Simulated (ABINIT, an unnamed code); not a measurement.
# Do two plane-wave codes agree on NaHF2 (R-3m)?, part 2 of 2

Aim: repeat a many-body step on NaHF2 (R-3m) in a second program.

ABINIT 10.8.3 and the unnamed code; PBEsol and many-body steps on it, plane waves. Known limits of the many-body steps: not at the basis limit.

So far. Step 3 (Screening, 4×4×4 mesh, 43 bands, screening to 114.3 eV): Local fields lower ε∞ by 4 %. Step 4 (ABINIT, norm-conserving, Godby-Needs plasmon pole): The gap on the mesh goes from 6.93 eV to 11.47 eV, a correction of +4.54 eV.

## (6) ABINIT, norm-conserving, contour deformation

This step: G0W0 on PBEsol, plane waves, norm-conserving pseudopotentials.

Input file run.abi:

```
acell 3*1.0 Angstrom
rprim 
  1.737000000015 1.002857417591 4.583333333300
  -1.737000000015 1.002857417591 4.583333333300
  -0.000000000000 -2.005714835182 4.583333333300
ntypat 3
znucl 11 1 9
natom 4
typat 1 2 3 3
xred 
  0.000000000000 0.000000000000 0.000000000000
  0.500000000000 0.500000000000 0.500000000000
  0.417600000000 0.417600000000 0.417600000000
  0.582400000000 0.582400000000 0.582400000000
pp_dirpath "pseudos"
pseudos "Na.upf, H.upf, F.upf"
ecut 38
ngkpt 4 4 4
nshiftk 1
shiftk 0 0 0
kptopt 1
chksymbreak 0
istwfk *1
occopt 1
irdwfk 1
optdriver 4
nband 43
gwcalctyp 2
ecutsigx 38
symsigma 1
nkptgw 2
kptgw 
  0.5000000000 0.5000000000 0.5000000000
  0.0000000000 0.0000000000 0.0000000000
bdgw 
  11 14
  10 14
ecuteps 4.2
irdscr 1
indata_prefix "in"
outdata_prefix "out"
tmpdata_prefix "tmp"
```

Run with:

```console
> OMP_NUM_THREADS=1 mpirun -n 4 abinit run.abi > log
```

Numbers of over 12 decimals in the logs are rounded to 6 here.

The program printed:

```text
.Version 10.8.3 of ABINIT. v10.8.2 released Aug 2026.

 Symmetries : space group R-3 m (#166); Bravais hR (rhombohedral)
[... echo of the input left out ...]
== DATASET  1 ==================================================================
-   mpi_nproc: 4, omp_nthreads: 1 (-1 if OMP is not activated)

--- !DatasetInfo
iteration_state: {dtset: 1, }
dimensions: {natom: 4, nkpt: 13, mband: 43, nsppol: 1, nspinor: 1, nspden: 1, mpw: 3640, }
cutoff_energies: {ecut:  38.0, pawecutdg:  -1.0, }
electrons: {nelect:   2.40000000E+01, charge:   0.00000000E+00, occopt:   1.00000000E+00, tsmear:   1.00000000E-02, }

 SIGMA: Calculation of the GW corrections

 Based on a program developped by R.W. Godby, V. Olevano, G. Onida, and L. Reining.
 Incorporated in ABINIT by V. Olevano, G.-M. Rignanese, and M. Torrent.
.Using double precision arithmetic ; gwpc =  8

[... cell and pseudopotentials left out ...]
--------------------------------------------------------------------------------

 ==== K-mesh for the wavefunctions ====
 Number of points in the irreducible wedge :    13
[... list of points left out ...]
 Together with 12 symmetry operations and time-reversal symmetry
 yields    64 points in the full Brillouin Zone.

 ==== Q-mesh for screening function ====
 Number of points in the irreducible wedge :    13
[... list of points left out ...]
 Together with 12 symmetry operations and time-reversal symmetry
 yields    64 points in the full Brillouin Zone.

 vcoul_init : cutoff-mode = AUXILIARY_FUNCTION
 q-points for optical limit:   1
     1)      0.000010    0.000020    0.000030
 setmesh: FFT mesh size selected  =    54x   54x   54
          total number of points  =       157464

 Number of electrons calculated from density =   24.0000; Expected =   24.0000
[...]
number of omega for Sigma on real axis              0
 max omega for Sigma on real axis  [eV]           0.00
 zcut for avoiding poles [eV]                     0.10

 EPSILON^-1 parameters (SCR file):
 dimension of the eps^-1 matrix on file            115
 dimension of the eps^-1 matrix used               115
 number of plane-waves for wavefunctions          3607
 number of bands                                    43
 number of q-points in IBZ                          13
 number of frequencies                              24
 number of real frequencies                         16
 number of imag frequencies                          8

 matrix elements of self-energy operator (all in [eV])

 Perturbative Calculation

--- !SelfEnergy_ee
iteration_state: {dtset: 1, }
kpoint     : [   0.500,    0.500,    0.500, ]
spin       : 1
KS_gap     :    8.690
QP_gap     :   13.232
Delta_QP_KS:    4.542
data: !SigmaeeData |
     Band     E0 <VxcDFT>   SigX SigC(E0)      Z dSigC/dE  Sig(E)    E-E0       E
       11  -3.442 -22.457 -30.582   4.644   0.820  -0.219 -25.312  -2.855  -6.297
       11   0.000   0.000   0.000   0.000   0.000   0.000   0.000   0.000   0.000
       12  -3.442 -22.457 -30.582   4.644   0.820  -0.219 -25.312  -2.855  -6.297
[...]
--- !SelfEnergy_ee
iteration_state: {dtset: 1, }
kpoint     : [   0.000,    0.000,    0.000, ]
spin       : 1
KS_gap     :    7.132
QP_gap     :   11.444
Delta_QP_KS:    4.312
data: !SigmaeeData |
     Band     E0 <VxcDFT>   SigX SigC(E0)      Z dSigC/dE  Sig(E)    E-E0       E
[...]
14   9.789  -7.583  -3.079  -2.287   0.903  -0.107  -5.580   2.003  11.792
       14   0.000   0.000   0.000  -0.003   0.000   0.000  -0.003  -0.003  -0.003

== END DATASET(S) ==============================================================
================================================================================

 -outvars: echo values of variables after computation  --------
           etotal      0.0000000000E+00
            nband          43
             nkpt          13
          spgroup         166
 [... the other variables as echoed above ...]

 Calculation completed.
```

Numbers from this step:

```yaml
g0w0_gap_on_the_points_computed: 11.44 eV
starting_gap_on_the_mesh: 6.931 eV
k_of_the_valence_top: 0, 0, 0
k_of_the_conduction_bottom: 0, 0, 0
z_at_the_valence_top: 0.831
z_at_the_conduction_bottom: 0.91
least_direct_g0w0_gap_on_the_computed_points: 11.44 eV
```

Against G0W0 in ABINIT (4×4×4 mesh, 43 bands, screening to 114.3 eV, Godby-Needs plasmon pole), the gap moves by −0.026 eV.

## (7) the unnamed code, norm-conserving, Godby-Needs plasmon pole

This step: unnamed code; G0W0 on PBEsol, plane waves, norm-conserving pseudopotentials.

G0W0 replaces the xc potential by the self-energy, built once from these orbitals. Only a window of levels is corrected, while the sums run over the empty bands that the input names.

Input file input.yaml:

```yaml
crystal:
  lattice:
    - [1.737, 1.0028574176, 4.5833333333]
    - [-1.737, 1.0028574176, 4.5833333333]
    - [0.0, -2.0057148352, 4.5833333333]
  atoms:
    - { symbol: Na, position: [0.0, 0.0, 0.0] }
    - { symbol: H, position: [0.5, 0.5, 0.5] }
    - { symbol: F, position: [0.4176, 0.4176, 0.4176] }
    - { symbol: F, position: [0.5824, 0.5824, 0.5824] }
kpoints:
  mp_grid: { grid: [4, 4, 4] }
hamiltonian:
  xc: pbesol
  pseudopotentials: { kind: nc, accuracy: standard }
scf:
  occupations: { method: fixed }
gw:
  n_empty_bands: 31
  ecut_chi: 114.29
  qp_bands: [v2, c2]
  qp_kpoints: [[0.5, 0.5, 0.5], [0.0, 0.0, 0.0]]
  screening: { model: godby_needs }
  pair_densities: pseudo
  plasmon_pole_fit_frequency: 26.2831
basis:
  ecutwfc: 1034.03
```

Run with:

```console
> dft run input.yaml --threads 4 --pin off --max-ram 7372MiB --backend cpu --events-out ev --progress --plain --runs-dir out
```

The program printed:

```text
Warning: basis.ecutwfc = 1034.03 eV is below the records' recommended 1197.300995 eV, and the density's cutoff is lower with it unless basis.ecutrho_ratio is high enough to keep the records' density cutoff: compare with a run at a higher cutoff
Engine: dft, x86_64-unknown-linux-gnu
Pseudopotentials: kind: nc
Pseudopotential: Na, nc, valence charge 9, recommended cutoff 1197.300995 eV (normal), Na.nc.paw (PseudoDojo's, or run here from an input of PseudoDojo's; its table is named by hamiltonian.pseudopotentials.accuracy)
Pseudopotential: H, nc, valence charge 1, recommended cutoff 979.609905 eV (normal), H.nc.paw (PseudoDojo's, or run here from an input of PseudoDojo's; its table is named by hamiltonian.pseudopotentials.accuracy)
Pseudopotential: F, nc, valence charge 7, recommended cutoff 1142.878222 eV (normal), F.nc.paw (PseudoDojo's, or run here from an input of PseudoDojo's; its table is named by hamiltonian.pseudopotentials.accuracy)
Functional definition: PBEsol
  exchange = pbesol_x
  correlation = pbesol_c
Crystal: 4 atoms, lattice volume = 47.904 Å³
Basis set: ecut = 1034.03 eV, 3607 PW (Γ)
Bands: 16, of which v1, the nominal top of the filled ones, is band 12 counted from 1 (11 counted from 0)
Symmetry: 12 space group operations
Space group: R-3m (ITA 166), of the structure as read, at distance tolerance 3.6e-5 Å
k-points: 13 of 64
Non-local potential: Na, projectors of the file, l = 0: 2, l = 1: 2
Non-local potential: H, projectors of the file, l = 0: 2, l = 1: 1
Non-local potential: F, projectors of the file, l = 0: 2, l = 1: 2, l = 2: 1
Initial density: superposition of atomic densities (chi_scale 0.1, normalization cell, long waves kept (reshape's long-wave potential 0.07 eV rms))
Initial wavefunctions: pseudopotential atomic-orbital guess
Functional: x = pbesol(κ = 0.804, μ = 0.123457), c = pbesol(β = 0.046)
SCF iter   1: F=—  HF=-2602.536231 eV  |F-HF|=—  |Δ(HF+E_count)|=         —  Δρ=1.53e-1  dr2=8.09e0  ethr=3.10e-3  ⟨swp⟩=5.8  Hψ=1035  notcnv=0  defer=26
preconditioner: auto → none  [insulator: Δε(μ)=5.146 eV  Ē_g=17.233 eV  n_scr=14 (ndim 8)  ℏωp=21.5 eV  f_vac=0.075  ε∞_Penn≈2.6]
SCF iter   2: F=—  HF=-2598.630167 eV  |F-HF|=—  |Δ(HF+E_count)|=    3.91e0  Δρ=4.46e-2  dr2=6.54e-1  ethr=3.10e-3  ⟨swp⟩=3.1  Hψ=546  notcnv=0  defer=24
SCF iter   3: F=—  HF=-2598.406778 eV  |F-HF|=—  |Δ(HF+E_count)|=   2.23e-1  Δρ=1.90e-2  dr2=8.00e-2  ethr=2.72e-3  ⟨swp⟩=2.9  Hψ=379  notcnv=0  defer=26
SCF iter   4: F=—  HF=-2598.384493 eV  |F-HF|=—  |Δ(HF+E_count)|=   2.23e-2  Δρ=7.47e-3  dr2=1.02e-2  ethr=3.33e-4  ⟨swp⟩=2.8  Hψ=410  notcnv=0  defer=26
SCF iter   5: F=—  HF=-2598.383935 eV  |F-HF|=—  |Δ(HF+E_count)|=   5.57e-4  Δρ=6.71e-4  dr2=1.44e-4  ethr=4.24e-5  ⟨swp⟩=3.2  Hψ=374  notcnv=0  defer=26
SCF iter   6: F=—  HF=-2598.384018 eV  |F-HF|=—  |Δ(HF+E_count)|=   8.30e-5  Δρ=1.53e-4  dr2=6.78e-6  ethr=6.01e-7  ⟨swp⟩=2.0  Hψ=325  notcnv=0  defer=26
SCF iter   7: F=-2598.384027 eV  HF=-2598.384027 eV  |F-HF|=9.52e-9  |Δ(HF+E_count)|=   8.75e-6  Δρ=1.28e-5  dr2=3.37e-8  ethr=4.17e-10  ⟨swp⟩=6.4  Hψ=1140  notcnv=0
SCF 1 converged in 7 iterations: F = -2598.384027 eV  dr2 = 3.37e-8
NSCF: frozen V_eff on 13 k-points
G₀W₀ screening: q 1/13
[... further progress lines ...]
NSCF: frozen V_eff on 1 k-points
NSCF: frozen V_eff on 1 k-points
[...]
SCF converged after 7 iterations
Free energy (F): -2598.384027 eV
Harris-Foulkes:  -2598.384027 eV  (|F-HF|=9.52e-9)
Internal energy: -2598.384027 eV  (E = F + TS)
E sigma→0 (E₀):  -2598.384027 eV
Fermi energy:    -1.802036 eV
--- Per-component energies (eV) ---
  E_band       = -340.506120
  E_kinetic    = 1652.844264
  E_local      = -2831.258963  (includes V_loc(G=0)·N_el)
  E_nonlocal   = -549.774397
  E_hartree    = 988.416329
  E_xc         = -490.190062
  E_vxc        = -589.156384  (∫ρ·V_xc dr)
  E_ewald      = -1368.421199
  E_smearing   = -0.000000  (= −TS)
  E_closure    = -0.000000  (closes the sum)
  Σ components = -2598.384027   (vs F -2598.384027, Δ=0.00e0)
--- Band table (eV; the first three rows and the last of 13) ---
  k-point 0: bands = [... 8 lower, -2.3196, -2.0282, -2.0282, -2.0023, 5.1289, 11.4284, 12.5791, 15.9099]
  k-point 1: bands = [... 8 lower, -2.4008, -2.2562, -2.0747, -2.0097, 6.6229, 11.7101, 13.2853, 13.6862]
  k-point 2: bands = [... 8 lower, -2.4804, -2.3125, -2.1863, -2.1205, 9.2879, 10.0115, 13.3910, 13.6896]
  k-point 12: bands = [... 8 lower, -2.5260, -2.5260, -1.8020, -1.8020, 6.8879, 7.9679, 14.6570, 17.4143]
--- G₀W₀: ω_p = 26.2831 eV, 64 q-points, 31 empty bands' worth ---
  eigenvalues of the whole cell's RPA ε∞ on this k-mesh (on a slab, of 1 + 4πα/V) = 1.5857, 1.5857, 1.7828; static W/v taken at q = 0 is 0.615430
  GN-PPA: 191166/1131193 pairs with Re ω̃² < 0 across q-mesh
  bands read: the sum over 43 bands ends inside a degenerate multiplet in 1 slot, whose members it reads at an even weight; the widest, k=7: bands 43 to 44 (counted from 1) at 1/2 each
    ik  band        ε_KS         Σx   Σc(E_QP)       V_xc       Z   E_QP_lin       E_QP  E_QP is
     0    11     -2.0282   -30.3258     5.3324   -22.0306  0.8333    -5.0474    -4.9910  root
     0    12     -2.0023   -30.5008     4.7625   -23.1076  0.8405    -4.6680    -4.6330  root
     0    13      5.1289    -4.3417    -2.2229    -8.2575  0.9153     6.8296     6.8218  root
     0    14     11.4284    -3.0816    -2.4848    -7.5836  0.9151    13.4616    13.4455  root
    12    11     -1.8020   -30.7035     5.3425   -22.4569  0.8333    -4.7598    -4.7060  root
    12    12     -1.8020   -30.7035     5.3425   -22.4569  0.8333    -4.7598    -4.7060  root
    12    13      6.8879    -3.8348    -2.1971    -7.7223  0.9146     8.5864     8.5784  root
    12    14      7.9679    -5.8378    -2.3105   -10.3251  0.9056    10.1598    10.1447  root
```

Elapsed: 3.7 s, on 4 threads; peak memory 0.42 GiB.

In the SCF lines HF is the Harris–Foulkes energy and dr2 the Hartree energy of the density residual, in eV; the loop may stop once dr2 is under the threshold and the program's other checks hold. Hψ counts applications of the Hamiltonian.

This step gave:

```
G0W0 gap on the points computed : 11.45 eV
starting gap on the mesh        : 6.931 eV
Z at the valence top            : 0.8405
Z at the conduction bottom      : 0.9153
k of the valence top            : 0, 0, 0
k of the conduction bottom      : 0, 0, 0
gap by the linearised equation  : 11.50 eV
```

Against G0W0 in ABINIT (4×4×4 mesh, 43 bands, screening to 114.3 eV, Godby-Needs plasmon pole), the gap moves by −0.015 eV.

## (8) the unnamed code, PAW, contour deformation

This step: G0W0 on PBEsol, plane waves, PAW.

input.yaml, the sections that differ from step 7:

```yaml
hamiltonian:
  xc: pbesol
gw:
  n_empty_bands: 31
  ecut_chi: 114.29
  qp_bands: [v2, c2]
  qp_kpoints: [[0.5, 0.5, 0.5], [0.0, 0.0, 0.0]]
  screening: { model: contour_deformation }
# crystal, kpoints, scf: as in step 7
# basis: removed
```

The program printed:

```text
[...]
Crystal: 4 atoms, lattice volume = 47.904 Å³
Basis set: ecut = 420 eV, 957 PW (Γ)
Bands: 16, of which v1, the nominal top of the filled ones, is band 12 counted from 1 (11 counted from 0)
Symmetry: 12 space group operations
[...]
k-points: 13 of 64
[...]
SCF iter   1: F=—  HF=-3095.911097 eV  |F-HF|=—  |Δ(HF+E_count)|=         —  Δρ=9.39e-3  dr2=2.25e-2  ethr=1.77e-3  ⟨swp⟩=4.1  Hψ=980  notcnv=0  defer=18
[...]
SCF iter   6: F=-3095.904591 eV  HF=-3095.904591 eV  |F-HF|=7.08e-10  |Δ(HF+E_count)|=   2.06e-7  Δρ=2.36e-6  dr2=1.40e-9  ethr=2.29e-10  ⟨swp⟩=3.9  Hψ=907  notcnv=0
SCF 1 converged in 6 iterations: F = -3095.904591 eV  dr2 = 1.40e-9
[...]
NSCF: frozen V_eff on 13 k-points
G₀W₀ screening: q 1/13
[... further progress lines ...]
[...]
SCF converged after 6 iterations
Free energy (F): -3095.904591 eV
[...]
Internal energy: -3095.904591 eV  (E = F + TS)
E sigma→0 (E₀):  -3095.904591 eV
Fermi energy:    -1.760517 eV
[...]
--- Band table (eV; the first three rows and the last of 13) ---
  k-point 0: bands = [... 8 lower, -2.2796, -1.9891, -1.9891, -1.9169, 5.1522, 11.4446, 12.6016, 15.9491]
  k-point 1: bands = [... 8 lower, -2.3612, -2.2053, -2.0352, -1.9384, 6.6501, 11.7273, 13.2954, 13.7068]
  k-point 2: bands = [... 8 lower, -2.4417, -2.2735, -2.1047, -2.0808, 9.3117, 10.0425, 13.4046, 13.7169]
  k-point 12: bands = [... 8 lower, -2.4874, -2.4874, -1.7605, -1.7605, 6.9178, 7.9931, 14.7005, 17.4129]
--- G₀W₀: contour deformation, 5 samples at zero and on the imaginary axis and 2 off it, 64 q-points, 31 empty bands' worth ---
[...]
0    11     -1.9891   -31.5306     5.5102   -23.2563  0.8173    -4.8294    -4.7532  root
     0    12     -1.9169   -31.7368     4.8726   -24.4231  0.8270    -4.4079    -4.3580  root
     0    13      5.1522    -4.8801    -2.2348    -8.8909  0.9099     6.9414     6.9281  root
     0    14     11.4446    -3.4946    -2.5163    -7.9904  0.9032    13.4491    13.4241  root
    12    11     -1.7605   -31.9666     5.5164   -23.7350  0.8179    -4.5470    -4.4757  root
    12    12     -1.7605   -31.9666     5.5164   -23.7350  0.8179    -4.5470    -4.4757  root
    12    13      6.9178    -4.2703    -2.2053    -8.1787  0.9071     8.6345     8.6209  root
    12    14      7.9931    -6.5692    -2.3332   -11.1381  0.8983    10.2546    10.2287  root
```

The job ended after 1.8 s (4 threads; peak memory 0.33 GiB).

Numbers from this step:

| Quantity | Value |
| --- | --- |
| G0W0 gap on the points computed | 11.29 eV |
| starting gap on the mesh | 6.913 eV |
| Z at the valence top | 0.8270 |
| Z at the conduction bottom | 0.9099 |
| k of the valence top | 0, 0, 0 |
| k of the conduction bottom | 0, 0, 0 |
| gap by the linearised equation | 11.35 eV |

Against G0W0 in ABINIT (4×4×4 mesh, 43 bands, screening to 114.3 eV, contour deformation), the gap moves by −0.158 eV.

## (9) the unnamed code, norm-conserving, contour deformation

This step: G0W0 on PBEsol, plane waves, norm-conserving pseudopotentials.

Changes to input.yaml since step 8:

```diff
@@ -14,2 +14,3 @@
   xc: pbesol
+  pseudopotentials: { kind: nc, accuracy: standard }
 scf:
@@ -22 +23,4 @@
   screening: { model: contour_deformation }
+  pair_densities: pseudo
+basis:
+  ecutwfc: 1034.03
```

The program printed:

```text
[...]
Crystal: 4 atoms, lattice volume = 47.904 Å³
Basis set: ecut = 1034.03 eV, 3607 PW (Γ)
Bands: 16, of which v1, the nominal top of the filled ones, is band 12 counted from 1 (11 counted from 0)
Symmetry: 12 space group operations
[...]
k-points: 13 of 64
[...]
0    13      5.1289    -4.3417    -2.2243    -8.2575  0.9101     6.8323     6.8204  root
     0    14     11.4284    -3.0816    -2.5165    -7.5836  0.9038    13.4387    13.4137  root
    12    11     -1.8020   -30.7035     5.4019   -22.4569  0.8215    -4.7251    -4.6466  root
    12    12     -1.8020   -30.7035     5.4019   -22.4569  0.8215    -4.7251    -4.6466  root
    12    13      6.8879    -3.8348    -2.2049    -7.7223  0.9078     8.5837     8.5705  root
    12    14      7.9679    -5.8378    -2.3279   -10.3251  0.8991    10.1511    10.1273  root
[key lines of the parts left out:]
SCF converged after 7 iterations
Free energy (F): -2598.384027 eV
Fermi energy:    -1.802036 eV
```

It took 3.8 s on 4 threads; peak memory 0.41 GiB.

Numbers from this step:

```yaml
g0w0_gap_on_the_points_computed: 11.41 eV
starting_gap_on_the_mesh: 6.931 eV
k_of_the_valence_top: 0, 0, 0
k_of_the_conduction_bottom: 0, 0, 0
gap_by_the_linearised_equation: 11.48 eV
```

Against G0W0 in ABINIT (4×4×4 mesh, 43 bands, screening to 114.3 eV, contour deformation), the gap moves by −0.033 eV.

## (10) The runs together

Times are wall times on the hardware named with each run, good to a factor of about two. A run's time includes the screening step that it read.

```
                                              run   mesh  bands  screening cutoff (eV)  DFT gap (eV)  gap on the mesh (eV)  direct (eV)  ε∞ used   time
ABINIT, norm-conserving, Godby-Needs plasmon pole  4×4×4     43                  114.3         6.931                11.470       11.470     1.66      -
     ABINIT, norm-conserving, contour deformation  4×4×4     43                  114.3         6.931                11.444       11.444     1.66      -
unnamed code, norm-conserving, Godby-Needs plasmon pole  4×4×4     43                 114.29         6.931                11.455            -     1.65  3.7 s
                unnamed, PAW, contour deformation  4×4×4     43                 114.29         6.913                11.286            -     1.66  1.8 s
    unnamed, norm-conserving, contour deformation  4×4×4     43                 114.29         6.931                11.411            -     1.65  3.8 s
```

## (11) Summary of results

| Item | Value |
| --- | --- |
| ABINIT, norm-conserving, Godby-Needs plasmon pole | 11.470 eV |
| ABINIT, norm-conserving, contour deformation | 11.444 eV |
| unnamed code, norm-conserving, Godby-Needs plasmon pole | 11.455 eV |
| unnamed code, PAW, contour deformation | 11.286 eV |
| unnamed code, norm-conserving, contour deformation | 11.411 eV |
| known limits | not at the basis limit |

What this shows: unnamed code, norm-conserving, Godby-Needs plasmon pole lies −0.015 eV from ABINIT, norm-conserving, Godby-Needs plasmon pole; the starts differ by −0.0003 eV and the shifts by −0.015 eV. The unnamed code solves the quasiparticle equation for its root while ABINIT linearises it; linearised, the unnamed code gives 11.498 eV, +0.028 eV from ABINIT. The unnamed code, PAW, contour deformation lies −0.158 eV from ABINIT, norm-conserving, contour deformation; the starts differ by −0.019 eV and the shifts by −0.139 eV. The unnamed code solves the quasiparticle equation for its root while ABINIT linearises it; linearised, the unnamed code gives 11.349 eV, −0.095 eV from ABINIT. The unnamed code, norm-conserving, contour deformation lies −0.033 eV from ABINIT, norm-conserving, contour deformation; the starts differ by −0.0003 eV and the shifts by −0.032 eV. The unnamed code solves the quasiparticle equation for its root while ABINIT linearises it; linearised, the unnamed code gives 11.480 eV, +0.036 eV from ABINIT. Rows with PAW differ in potentials and in the treatment of core-valence exchange; only pairs with norm-conserving files and the same frequency model test the programs themselves. The unnamed code builds its density on the GW mesh itself and its time holds the whole chain; ABINIT read a density from a denser mesh. Bands and cutoff are finite, so the gap is not at the basis limit. The miss can reach some tenths of an eV and take either sign; the mesh is an error of its own. In the G0W0 runs levels were corrected at 2 k points alone, so a gap called «on the mesh» is the least over those, and an edge elsewhere would be missed.

[Paths, hosts, dates, memory and timing lines, banners, echoed tables and standing remarks are left out of the program output.]

[Logs are printed without paths, hosts, clocks, repeated set-up lines and the standing remarks that a program may print on its own settings, such as how far it seeks lower states.]

[Runs of the session that timed out or met a known fault of the program may be left out.]

[Hosts, paths, dates, database ids (printed as entryN), source tags and the programs' standing remarks are cut or masked in the printed files.]

[G0W0 gaps are taken among the corrected bands and points alone; a level outside them can change the order at an edge.]

[Where the unnamed code stands beside ABINIT at settings called matched, ABINIT's density can come from a denser mesh and the files from another edition; pairs whose starting gaps differed by over 0.03 eV were left out, so agreement reads better than it is.]
